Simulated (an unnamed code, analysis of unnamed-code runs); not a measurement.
# N_C under the (001) surface of MgAl2C2: energy against depth, part 2 of 2

Question: does neutral N_C prefer the (001) surface of MgAl2C2 or the inside, and by how much? The same defect is put at one site in each of several layers from the top towards the middle of one slab. Model: a cell of 90 host atoms with 1 C taken out and 1 N put in.

unnamed code; plane-wave PAW DFT, PBE; a slab with vacuum, neutral defects.

So far. Step 2 (The clean slab): On a dense mesh the slab's energy differs by 2 meV an atom, so the sampling is kept; the layers are compared at one sampling, where most of this error should cancel, which was not tested. Step 3 (Does the supercell reconstruct?): Atoms end at most 0.00 Å from the small cell's positions, so the small cell's structure is at least a local minimum.

## (5) Energies and states

Level of this step: plane-wave PAW DFT, PBE, periodic cell with vacuum; single point of a neutral defect in a slab on the structure relaxed with PBE; PAW set soft_1 (unnamed code).

Single points on the relaxed structures give the energies, all at one sampling, and show where the defect's states lie.

The input, layer1_M1.point.pbe/input.yaml:

```yaml
crystal:
  lattice:
    - [10.171938, 0.0, 0.0]
    - [-5.085969, 8.809158, 0.0]
    - [0.0, 0.0, 23.0]
  atoms:
    - { symbol: Mg, position: [-0.00023673, 0.0009202, 0.37324624] }
    - { symbol: Mg, position: [-0.00151688, 5.471e-05, 0.62614392] }
    - { symbol: Al, position: [0.11131402, 0.22366691, 0.46160186] }
    - { symbol: Al, position: [0.22219637, 0.11243844, 0.28554326] }
    - { symbol: Al, position: [0.11040739, 0.22328211, 0.71486036] }
    - { symbol: Al, position: [0.22210692, 0.11202658, 0.53769374] }
    - { symbol: C, position: [0.22245765, 0.11256787, 0.44189413] }
    - { symbol: C, position: [0.11120603, 0.2236749, 0.30362185] }
    - { symbol: C, position: [0.22404269, 0.11467882, 0.69721721] }
    - { symbol: C, position: [0.11128634, 0.2236846, 0.55818442] }
    - { symbol: Mg, position: [-6.924e-05, 0.3350533, 0.37319119] }
    - { symbol: Mg, position: [-0.00176221, 0.33430028, 0.62608002] }
    - { symbol: Al, position: [0.11172156, 0.5576247, 0.46191715] }
    - { symbol: Al, position: [0.22224147, 0.44596873, 0.28556096] }
    - { symbol: Al, position: [0.1096239, 0.5560913, 0.71437902] }
    - { symbol: Al, position: [0.22221985, 0.44620829, 0.53767065] }
    - { symbol: C, position: [0.22255022, 0.44597676, 0.44190857] }
    - { symbol: C, position: [0.11101884, 0.55692591, 0.30358824] }
    - { symbol: C, position: [0.22418028, 0.44552809, 0.69737774] }
    - { symbol: C, position: [0.11130427, 0.55633253, 0.55802761] }
    - { symbol: Mg, position: [0.00027667, 0.66808519, 0.37316932] }
    - { symbol: Mg, position: [-0.01177368, 0.6621999, 0.62987318] }
    - { symbol: Al, position: [0.11166089, 0.89006434, 0.46193535] }
    - { symbol: Al, position: [0.22227171, 0.77910858, 0.285523] }
    - { symbol: Al, position: [0.10955923, 0.88956911, 0.71441154] }
    - { symbol: Al, position: [0.22073484, 0.77832535, 0.53931093] }
    - { symbol: C, position: [0.22232619, 0.7792097, 0.44174573] }
    - { symbol: C, position: [0.11115712, 0.89026669, 0.30342887] }
    - { symbol: C, position: [0.22220462, 0.77915651, 0.69733825] }
    - { symbol: C, position: [0.11126747, 0.89097059, 0.55803258] }
    - { symbol: Mg, position: [0.33359057, 0.00116854, 0.37326716] }
    - { symbol: Mg, position: [0.33304566, 0.00186588, 0.62712174] }
    - { symbol: Al, position: [0.44470513, 0.2238602, 0.46190668] }
    - { symbol: Al, position: [0.55559925, 0.11243922, 0.28552491] }
    - { symbol: Al, position: [0.44593428, 0.22699974, 0.7145914] }
    - { symbol: Al, position: [0.55537405, 0.11270099, 0.53851848] }
    - { symbol: C, position: [0.55528245, 0.11231493, 0.44215369] }
    - { symbol: C, position: [0.44456541, 0.2236982, 0.30350744] }
    - { symbol: C, position: [0.5566627, 0.11548995, 0.69709068] }
    - { symbol: C, position: [0.44425158, 0.22392458, 0.55870875] }
    - { symbol: Mg, position: [0.33352089, 0.33480183, 0.37301125] }
    - { symbol: Mg, position: [0.32733055, 0.33177262, 0.62495348] }
    - { symbol: Al, position: [0.44485037, 0.55696744, 0.46186497] }
    - { symbol: Al, position: [0.55559923, 0.44585598, 0.28537803] }
    - { symbol: Al, position: [0.44611831, 0.55494939, 0.7147095] }
    - { symbol: Al, position: [0.55547749, 0.44577234, 0.5385531] }
    - { symbol: C, position: [0.55569158, 0.44585913, 0.44199276] }
    - { symbol: C, position: [0.44454325, 0.55700455, 0.30343841] }
    - { symbol: "N", position: [0.55049386, 0.44323337, 0.69588041] }
    - { symbol: C, position: [0.44427169, 0.5564279, 0.55878369] }
    - { symbol: Mg, position: [0.33376821, 0.66866589, 0.37332901] }
    - { symbol: Mg, position: [0.33338937, 0.66718302, 0.62716915] }
    - { symbol: Al, position: [0.44371797, 0.88999863, 0.46243564] }
    - { symbol: Al, position: [0.55573803, 0.77931759, 0.28555702] }
    - { symbol: Al, position: [0.44457901, 0.89029409, 0.71490762] }
    - { symbol: Al, position: [0.55529419, 0.77879998, 0.53847889] }
    - { symbol: C, position: [0.5551847, 0.77905746, 0.4421788] }
    - { symbol: C, position: [0.44451534, 0.89029446, 0.30350541] }
    - { symbol: C, position: [0.55662585, 0.77716873, 0.69696796] }
    - { symbol: C, position: [0.44422607, 0.89019822, 0.55868944] }
    - { symbol: Mg, position: [0.66619718, 0.00126249, 0.37349008] }
    - { symbol: Mg, position: [0.66891447, 0.00255523, 0.62689891] }
    - { symbol: Al, position: [0.77751912, 0.22366115, 0.46202576] }
    - { symbol: Al, position: [0.88889052, 0.11248603, 0.28570007] }
    - { symbol: Al, position: [0.77919353, 0.22553257, 0.7152003] }
    - { symbol: Al, position: [0.88902676, 0.1124974, 0.53770952] }
    - { symbol: C, position: [0.8888258, 0.11246296, 0.44197224] }
    - { symbol: C, position: [0.77778991, 0.22366067, 0.30365917] }
    - { symbol: C, position: [0.88836117, 0.11226214, 0.69723214] }
    - { symbol: C, position: [0.7780553, 0.22384962, 0.55800844] }
    - { symbol: Mg, position: [0.66647322, 0.33463455, 0.37307001] }
    - { symbol: Mg, position: [0.6747414, 0.33837896, 0.62682996] }
    - { symbol: Al, position: [0.77744403, 0.55673608, 0.46184069] }
    - { symbol: Al, position: [0.88881379, 0.44582697, 0.28546833] }
    - { symbol: Al, position: [0.77330085, 0.55474757, 0.72593089] }
    - { symbol: Al, position: [0.88998735, 0.44675906, 0.53787923] }
    - { symbol: C, position: [0.88905172, 0.44612514, 0.44209618] }
    - { symbol: C, position: [0.77778427, 0.55697551, 0.30339634] }
    - { symbol: C, position: [0.88637081, 0.44581119, 0.6949773] }
    - { symbol: C, position: [0.77742296, 0.55673761, 0.55884833] }
    - { symbol: Mg, position: [0.66694874, 0.66813178, 0.37306463] }
    - { symbol: Mg, position: [0.6745211, 0.67259435, 0.62679802] }
    - { symbol: Al, position: [0.777411, 0.88987265, 0.46204167] }
    - { symbol: Al, position: [0.88901854, 0.77919858, 0.28544005] }
    - { symbol: Al, position: [0.77915216, 0.8898197, 0.71515878] }
    - { symbol: Al, position: [0.88984638, 0.77923244, 0.53788534] }
    - { symbol: C, position: [0.8889401, 0.77897384, 0.44205603] }
    - { symbol: C, position: [0.77787992, 0.89021528, 0.30366748] }
    - { symbol: C, position: [0.88637181, 0.77672622, 0.69498275] }
    - { symbol: C, position: [0.77799701, 0.89026963, 0.55794721] }
basis:
  ecutwfc: 420
  xc_grid: 2
hamiltonian:
  xc: pbe
  pseudopotentials: { kind: paw, paw: { folder: soft_1 } }
kpoints:
  mp_grid: { grid: [2, 2, 1] }
magnetization:
  spin_polarized: true
  initial_magnetization: 1
  spin_locking: { lock_magnetization: hard }
scf:
  occupations: { method: fermi_dirac, width: 0.01 }
  max_iter: 80
output:
  forces: true
  eigenvalues: true
  eigenstates: { localisation: true }
  populations: true
  write_density: true
  write_potential: true
  volumetric_format: npy
checkpoint:
  write: "../layer1_M1.point.pbe.run"
  compress: false
  write_wavefunctions: false
  write_every: 100000
```

Launch:

```bash
dft run input.yaml --threads 32 --pin off --max-ram 84787MiB --backend cuda --events-out ev --progress --plain --runs-dir out --max-vram 78GiB
```

What it wrote:

```text
[...]
Crystal: 90 atoms, lattice volume = 2060.943 Å³
Basis set: ecut = 420 eV, 40121 PW (Γ), exchange–correlation on 144×144×320 points (8 copies of the dense FFT grid, shifted against one another)
Bands: 307, of which v1, the nominal top of the filled ones, is band 217 counted from 1 (216 counted from 0)
[...]
spin=Collinear: Resta preconditioning applied to the charge; magnetization (m = ρ↑ − ρ↓) channel mixes plain (no charge-response kernel on spin).
SCF iter   2: F=—  HF=-63156.092656 eV  |F-HF|=—  |Δ(HF+E_count)|=    7.72e1  Δρ=1.99e-2 (↑1.99e-2 ↓1.99e-2)  dr2=6.20e1  dr2_m=5.71e-2  M=1.000 μB ∫|m|=1.019 μB  β_m=0.40  ethr=3.10e-3  ⟨swp⟩=3.0  Hψ [...]
[...]
SCF iter   6: F=—  HF=-63138.568195 eV  |F-HF|=—  |Δ(HF+E_count)|=   1.25e-2  Δρ=3.78e-4 (↑3.78e-4 ↓3.26e-4)  dr2=1.49e-2  dr2_m=1.70e-4  M=1.000 μB ∫|m|=1.062 μB  β_m=0.60  ethr=3.76e-5  ⟨swp⟩=5.1  H [...]
[...]
SCF iter  12: F=—  HF=-63138.573631 eV  |F-HF|=—  |Δ(HF+E_count)|=   8.21e-7  Δρ=1.53e-6 (↑1.53e-6 ↓1.34e-6)  dr2=1.88e-7  dr2_m=9.99e-9  M=1.000 μB ∫|m|=1.051 μB  β_m=0.67  ethr=8.05e-10  ⟨swp⟩=2.6   [...]
[...]
SCF 1 converged in 14 iterations: F = -63138.573631 eV  dr2 = 6.16e-9
[...]
SCF converged after 14 iterations
[...]
--- Löwdin populations: 90 sites ---
[...]
spilling = 0.009698 (of n_electrons = 433.000000)
[...]
```

Elapsed: 6.3 s, on 1 × NVIDIA GB200 with 32 threads of Arm Neoverse V2, shared host; peak memory 3.3 GiB.

States next to the filling edge at the first k-point, on the run's own zero (eigenstates.tsv). The participation number counts the atoms that a state is spread over, of 90; bands count from 0.

```csv
spin,band,energy (eV),occupation,participation,largest share on,share
down,210,1.955,1.00,38.1,C29,0.06
down,211,1.971,1.00,44.1,C79,0.04
down,212,2.076,1.00,38.0,C29,0.06
down,213,2.096,1.00,27.1,C79,0.08
down,214,2.190,1.00,24.7,C38,0.06
down,215,2.192,1.00,26.5,C8,0.06
down,216,3.840,0.00,31.0,Al45,0.08
down,217,4.236,0.00,35.9,Al44,0.06
down,218,4.477,0.00,44.4,Al64,0.07
down,219,4.531,0.00,49.9,Al85,0.05
down,220,4.539,0.00,41.4,Al55,0.10
up,211,1.964,1.00,41.5,C79,0.05
up,212,2.070,1.00,40.5,C29,0.06
up,213,2.086,1.00,30.3,C69,0.07
up,214,2.189,1.00,24.2,C38,0.06
up,215,2.190,1.00,25.4,C8,0.06
up,216,3.425,1.00,7.1,Al75,0.34
up,217,4.101,0.00,35.0,Al75,0.07
up,218,4.358,0.00,23.6,Al45,0.11
up,219,4.457,0.00,41.0,Al64,0.06
up,220,4.495,0.00,42.5,Al35,0.07
up,221,4.529,0.00,51.9,Al14,0.05
```

Under PBE, periodic cell with vacuum at the first k-point of a 2×2×1 Γ-centred mesh, the highest filled state is spin up, spread over 7 of 90 atoms, and the lowest empty one, 0.42 eV above it, is spin down, spread over 31 of 90 atoms.

The largest moments in the atoms' spheres: Al75 0.07, N49 0.05, C89 0.03, C79 0.03, Mg2 0.01, Mg12 0.01 μB.

Against the clean slab and C (diamond) and N (N2 molecule):

```csv
layer,depth (Å),total moment (μB),formation energy (eV),against the deepest layer (eV)
1,0.41,1,-0.82,-0.22
2,3.60,1,-0.60,0.00
```

## (6) What came out

```yaml
highest_less_deepest_of_the_layers_obtained_pbe: -0.22 eV
layer_of_the_lowest_energy_pbe: 1
```

Under PBE N_C is 0.22 eV lower in layer 1 than in layer 2, 3.6 Å down, so it segregates to the surface. At 600 K the Boltzmann factor between the best layer and the deepest is about 70 a site, entropy of vibration left out. The clean slab's gap at this sampling is 1.73 eV. Limits: neutral states alone; one site a layer, which need not be the same crystallographic site in every layer, at most four layers; one defect on one side of the slab, 10.2 Å from its images and with no dipole correction; the deepest layer of so thin a slab is not yet bulk, and the thickness was not varied; the in-plane lattice is the database's, not relaxed here; no adsorbates, no temperature.

[Logs are printed without paths, hosts, clocks, repeated set-up lines and the standing remarks that a program may print on its own settings, such as how far it seeks lower states.]

[Hosts, paths, dates, database ids (printed as entryN), source tags and the programs' standing remarks are cut or masked in the printed files.]

[Maps of the electrostatic potential energy from the unnamed code leave out the sawtooth potential of an applied field or a dipole correction, so their vacuum need not be flat.]
